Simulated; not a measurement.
# How GaP absorbs and reflects light

Aim: the dielectric function of GaP, and the optical constants that follow from it.

Calculated with an electronic-structure code; DFT, PBE, plane-wave PAW, default files, scalar-relativistic, independent-particle optical response without local fields.

### 1. The starting structure

Symmetry: F-43m, No. 216, cubic system. The conventional cell has a = 5.451 Å, b = 5.451 Å, c = 5.451 Å, α = 90.00°, β = 90.00°, γ = 90.00°. Ga has 4 P at 2.36 Å nearest. Nearest to P lie 4 Ga at 2.36 Å. Farther neighbours are not listed.

### 2. Spectrum

The spectrum is a sum over vertical transitions between filled and empty bands at the fixed density, so many empty bands are needed.

Contents of input.yaml:

```yaml
crystal:
  lattice:
    - [0.0, 2.72525, 2.72525]
    - [2.72525, 0.0, 2.72525]
    - [2.72525, 2.72525, 0.0]
  atoms:
    - { symbol: Ga, position: [0.0, 0.0, 0.0] }
    - { symbol: P, position: [0.75, 0.75, 0.75] }
kpoints:
  mp_grid: { grid: [7, 7, 7] }
scf:
  occupations: { method: fixed }
hamiltonian:
  xc: pbe
  pseudopotentials: { kind: paw }
output:
  optics:
    e_range: [0, 40]
    de: 0.05
    sigma: 0.1
    nscf_kmesh: { grid: [10, 10, 10] }
    bands: auto
```

Started as:

```console
$ dft run input.yaml --threads 2 --pin off --max-ram 5120MiB --backend cpu --events-out ev --progress --plain --runs-dir out
```

Numbers of over 12 decimals in the logs are rounded to 6 here.

The log of the run:

```text
Engine: dft, x86_64-unknown-linux-gnu
Pseudopotentials: kind: paw
Pseudopotential: Ga, paw, valence charge 13, recommended cutoff 420 eV (normal), Ga.paw
Pseudopotential: P, paw, valence charge 5, recommended cutoff 420 eV (normal), P.paw
Functional definition: PBE
  parameter kappa = 0.804
  parameter beta = 0.066725
  exchange = pbe_x(kappa = kappa, mu = beta*pi^2/3)
  correlation = pbe_c(beta = beta)
Crystal: 2 atoms, lattice volume = 40.481 Å³
Basis set: ecut = 420 eV, 749 PW (Γ)
Bands: 13, of which v1, the nominal top of the filled ones, is band 9 counted from 1 (8 counted from 0)
Symmetry: 24 space group operations
Space group: F-43m (ITA 216), of the structure as read, at distance tolerance 3.4e-5 Å
k-points: 20 of 343 (time reversal used)
Non-local potential: Ga, projectors of the file, l = 0: 2, l = 1: 2, l = 2: 3, l = 3: 1
Non-local potential: P, projectors of the file, l = 0: 2, l = 1: 2, l = 2: 2
PAW form: soft (Blöchl's): semilocal exchange-correlation on the pseudo side does not see the compensation charge
PAW one-centre angular grid: Ga, 590 points (default); XC on 64 Gauss nodes
PAW one-centre angular grid: P, 110 points (default); XC on 64 Gauss nodes
Initial density: superposition of atomic densities (neutral atoms: chi_scale 0, normalization atom), corrected by the library's trained network
Initial wavefunctions: pseudopotential atomic-orbital guess
Functional: x = pbe(κ = 0.804, μ = 0.219515), c = pbe(β = 0.066725)
SCF iter   1: F=—  HF=-4539.545165 eV  |F-HF|=—  |Δ(HF+E_count)|=         —  Δρ=1.51e-3  dr2=1.18e-3  ethr=1.77e-3  ⟨swp⟩=5.0  Hψ=1374  notcnv=0  defer=35
preconditioner: auto → none  [insulator: Δε(μ)=1.580 eV  Ē_g=15.508 eV  n_scr=14 (ndim 8)  ℏωp=24.8 eV  f_vac=0.011  ε∞_Penn≈3.5]
SCF iter   2: F=—  HF=-4539.544356 eV  |F-HF|=—  |Δ(HF+E_count)|=   8.09e-4  Δρ=1.26e-3  dr2=4.32e-4  ethr=6.55e-6  ⟨swp⟩=2.9  Hψ=684  notcnv=0  defer=40
SCF iter   3: F=—  HF=-4539.544163 eV  |F-HF|=—  |Δ(HF+E_count)|=   1.93e-4  Δρ=4.27e-4  dr2=5.54e-5  ethr=2.40e-6  ⟨swp⟩=2.0  Hψ=485  notcnv=0  defer=35
SCF iter   4: F=—  HF=-4539.544206 eV  |F-HF|=—  |Δ(HF+E_count)|=   4.37e-5  Δρ=1.30e-4  dr2=4.42e-6  ethr=3.08e-7  ⟨swp⟩=2.0  Hψ=476  notcnv=0  defer=34
SCF iter   5: F=—  HF=-4539.544212 eV  |F-HF|=—  |Δ(HF+E_count)|=   5.67e-6  Δρ=2.79e-5  dr2=3.95e-7  ethr=2.45e-8  ⟨swp⟩=2.0  Hψ=435  notcnv=0  defer=31
SCF iter   6: F=—  HF=-4539.544212 eV  |F-HF|=—  |Δ(HF+E_count)|=   7.19e-8  Δρ=1.25e-5  dr2=3.63e-8  ethr=2.20e-9  ⟨swp⟩=2.2  Hψ=377  notcnv=0  defer=33
SCF iter   7: F=—  HF=-4539.544212 eV  |F-HF|=—  |Δ(HF+E_count)|=   3.36e-8  Δρ=3.34e-6  dr2=2.02e-9  ethr=2.01e-10  ⟨swp⟩=2.0  Hψ=430  notcnv=0  defer=33
SCF iter   8: F=—  HF=-4539.544212 eV  |F-HF|=—  |Δ(HF+E_count)|=  1.26e-10  Δρ=5.16e-7  dr2=5.60e-11  ethr=1.12e-11  ⟨swp⟩=2.0  Hψ=429  notcnv=0  defer=34
SCF iter   9: F=-4539.544212 eV  HF=-4539.544212 eV  |F-HF|=1.00e-11  |Δ(HF+E_count)|=  2.73e-11  Δρ=2.06e-7  dr2=8.11e-12  ethr=1.00e-12  ⟨swp⟩=6.4  Hψ=1350  notcnv=0
SCF 1 converged in 9 iterations: F = -4539.544212 eV  dr2 = 8.11e-12
  greatest PAW one-centre occupation: 0.994 electrons in one spin orbital (limit 2), on the Ga atom at site 0 (counted from 0), in its partial waves of l = 2
NSCF: frozen V_eff on 47 k-points
NSCF: frozen V_eff on 1 k-points
[...]
output.optics: what the bands over the 44 summed would add to eps1, eps2 and the energy-loss function is held between a lower and an upper bound (6 Lanczos steps). eps1, eps2 and their loss function (loss_summed_bands) are given on every row as the summed bands alone make them. Along an axis, on a row where the two bounds hold the loss function to about 1 % of the greater of itself and 0.5 % of |1/eps|, its cell (loss_completed) is given, with the completed eps1 and eps2 that it is formed of (a cell that is left empty reads nan in the table and null in the record). The two bounds hold it so along every axis on all 801 rows up to 40.000 eV. [rest of the remark cut]
SCF converged after 9 iterations
Free energy (F): -4539.544212 eV
Harris-Foulkes:  -4539.544212 eV  (|F-HF|=1.00e-11)
Internal energy: -4539.544212 eV  (E = F + TS)
E sigma→0 (E₀):  -4539.544212 eV
Fermi energy:    7.087828 eV
--- Per-component energies (eV) ---
  E_band       = -58.205497
  E_kinetic    = 186.332144
  E_local      = -2200.477580  (includes V_loc(G=0)·N_el)
  E_nonlocal   = 458.842330
  E_hartree    = 1017.566431
  E_xc         = -130.787665
  E_vxc        = -119.040712  (∫ρ·V_xc dr)
  E_paw        = -2558.374824  (= ΣΔE_a)
  E_vpaw       = -418.994270  (= ΣTr[D̂ρ^β])
  E_aug_tail   = -0.000104  (compensation charges beyond the density's cutoff)
  E_ewald      = -1312.644944
  E_smearing   = -0.000000  (= −TS)
  E_closure    = 0.000000  (closes the sum)
  Σ components = -4539.544212   (vs F -4539.544212, Δ=0.00e0)
--- Band table (eV; the first three rows and the last of 20) ---
  k-point 0: bands = [... 5 lower, -5.4049, 7.0878, 7.0878, 7.0878, 8.9157, 10.9716, 10.9716, 10.9716]
  k-point 1: bands = [... 5 lower, -5.1414, 5.1360, 6.7992, 6.7992, 9.5384, 11.4059, 11.4059, 11.7779]
  k-point 2: bands = [... 5 lower, -4.4115, 2.6147, 6.3116, 6.3116, 9.1263, 11.8835, 11.8835, 14.0040]
  k-point 19: bands = [... 5 lower, -2.4562, 0.6014, 3.2078, 4.2914, 10.6250, 12.4021, 13.4391, 14.1338]
```

Wall time 17 s (2 threads of Intel Xeon Platinum 8488C (Sapphire Rapids), shared host); peak memory 0.7 GiB.

This step gave:

| Item | Value |
| --- | --- |
| electronic dielectric constant ε∞, mean over x, y and z (by symmetry where fewer were run) | 10.89 |
| absorption onset, first axis (α over 10⁴ cm⁻¹, or the direct gap if that lies higher) | 1.905 eV |
| main peak of Im epsilon, first axis | 4.485 eV |
| centre of weight of the strongest loss peak in the window | 15.98 eV |
| photocurrent from vertical transitions in a film 500 nm thick on a perfect mirror (two passes), AM1.5G, no front reflection, all carriers collected | 16.70 mA/cm² |
| least direct gap on the mesh | 1.828 eV |
| bands summed | 44 |
| spectra valid up to | 43.16 eV |
| program's estimate of the k-sum error in Im epsilon | 0.27 % |
| electrons in the f-sum | 9.856 |

The Im ε, any direction has structure finer than the step of the table below, so its rows give means over 2 eV, whole bins alone (the curve runs from 0 to 40 eV). Peaks (eV: height): 4.5: 41.8.

The Im ε, any direction by photon energy; means over each step:

photon energy (eV), Im ε, any direction and a bar:
```
        2        2.3 ####
        4       18.7 ##############################
        6        9.6 ###############
        8        3.0 #####
       10        1.4 ##
       12        0.6 #
       14        0.3 
       16        0.2 
       18        0.2 
       20        0.2 
       22        0.1 
       24        0.1 
       26        0.1 
       28        0.1 
       30        0.1 
       32        0.1 
       34        0.1 
       36        0.1 
       38        0.1
```

Table of Re ε, any direction by photon energy:

photon energy (eV), Re ε, any direction and a bar from the least value:
```
        0       10.9 #######################
        2       14.7 ###########################
        4       16.9 ##############################
        6       -7.8 
        8       -3.5 #####
       10       -2.2 #######
       12       -1.1 ########
       14       -0.4 #########
       16        0.0 #########
       18        0.2 ##########
       20        0.4 ##########
       22        0.5 ##########
       24        0.6 ##########
       26        0.7 ##########
       28        0.7 ##########
       30        0.8 ##########
       32        0.8 ##########
       34        0.8 ##########
       36        0.8 ##########
       38        0.9 ##########
       40        0.9 ##########
```

Table of reflectivity at normal incidence, any direction by photon energy; read off at these points:

```
photon energy (eV)  reflectivity at normal incidence, any direction (%)
               0.0                                                 28.6
               1.0                                                 29.7
               2.0                                                 34.4
               2.8                                                 46.1
               3.0                                                 43.9
               4.0                                                 47.8
               4.6                                                 67.1
               5.0                                                 60.1
               6.0                                                 62.7
               7.0                                                 63.2
               8.0                                                 60.7
               9.0                                                 58.7
              10.0                                                 57.6
              11.0                                                 60.7
              11.2                                                 61.3
              12.0                                                 60.7
              13.0                                                 59.6
              14.0                                                 54.2
              15.0                                                 51.0
              16.0                                                 29.0
              17.0                                                 13.9
              18.0                                                 11.3
              19.0                                                 7.48
              20.0                                                 5.30
              21.0                                                 5.34
              22.0                                                 3.06
              23.0                                                 2.45
              24.0                                                 1.66
              25.0                                                 1.39
              26.0                                                 1.03
              27.0                                                 1.08
              28.0                                                0.919
              29.0                                                0.738
              30.0                                                0.543
              31.0                                                0.458
              32.0                                                0.430
              33.0                                                0.398
              34.0                                                0.317
              35.0                                                0.234
              36.0                                                0.218
              37.0                                                0.167
              38.0                                                0.169
              39.0                                                0.164
              40.0                                                0.120
```

Values under 1 per cm are given as 1. Table of absorption coefficient, any direction by photon energy:

photon energy (eV), log10 absorption coefficient, any direction (1/cm) and a bar:
```
     0.00        0.0 
     1.00        0.0 
     2.00        4.2 ####################
     3.00        5.7 ###########################
     4.00        5.9 ############################
     5.00        6.2 ##############################
     6.00        6.3 ##############################
     7.00        6.2 ##############################
     8.00        6.2 ##############################
     9.00        6.2 ##############################
    10.00        6.2 ##############################
    11.00        6.2 #############################
    12.00        6.1 #############################
    13.00        6.1 #############################
    14.00        6.0 #############################
    15.00        5.9 ############################
    16.00        5.7 ###########################
    17.00        5.6 ###########################
    18.00        5.5 ##########################
    19.00        5.6 ###########################
    20.00        5.5 ##########################
    21.00        5.4 ##########################
    22.00        5.3 #########################
    23.00        5.2 #########################
    24.00        5.2 #########################
    25.00        5.2 #########################
    26.00        5.2 #########################
    27.00        5.2 #########################
    28.00        5.3 #########################
    29.00        5.2 #########################
    30.00        5.2 #########################
    31.00        5.2 #########################
    32.00        5.2 #########################
    33.00        5.2 #########################
    34.00        5.1 ########################
    35.00        5.2 #########################
    36.00        5.1 ########################
    37.00        5.2 #########################
    38.00        5.2 #########################
    39.00        5.2 #########################
    40.00        5.1 ########################
```

Table of loss function −Im 1/ε at q → 0, any direction by energy loss; read off at these points:

```
energy loss (eV)  loss function −Im 1/ε at q → 0, any direction
             1.0                                              0
             2.0                                        0.00293
             3.0                                         0.0300
             4.0                                         0.0294
             5.0                                         0.0565
             6.0                                         0.0625
             7.0                                         0.0906
             8.0                                          0.136
             9.0                                          0.167
            10.0                                          0.218
            11.0                                          0.270
            12.0                                          0.386
            13.0                                          0.566
            14.0                                           1.09
            15.0                                           2.13
            15.8                                           5.34
            16.0                                           5.24
            17.0                                           2.66
            18.0                                           1.99
            19.0                                           1.50
            20.0                                           1.02
            21.0                                          0.837
            22.0                                          0.452
            23.0                                          0.361
            24.0                                          0.278
            25.0                                          0.256
            26.0                                          0.210
            27.0                                          0.215
            28.0                                          0.234
            29.0                                          0.191
            30.0                                          0.150
            31.0                                          0.134
            32.0                                          0.151
            33.0                                          0.140
            34.0                                         0.0926
            35.0                                          0.109
            36.0                                         0.0844
            37.0                                         0.0987
            38.0                                          0.105
            39.0                                         0.0922
            40.0                                         0.0700
```

(Continued in part 2 of 2.)

[Logs are printed without paths, hosts, clocks, repeated set-up lines and the standing remarks that a program may print on its own settings, such as how far it seeks lower states.]

[Hosts, paths, dates, database ids (printed as entryN), source tags and the programs' standing remarks are cut or masked in the printed files.]
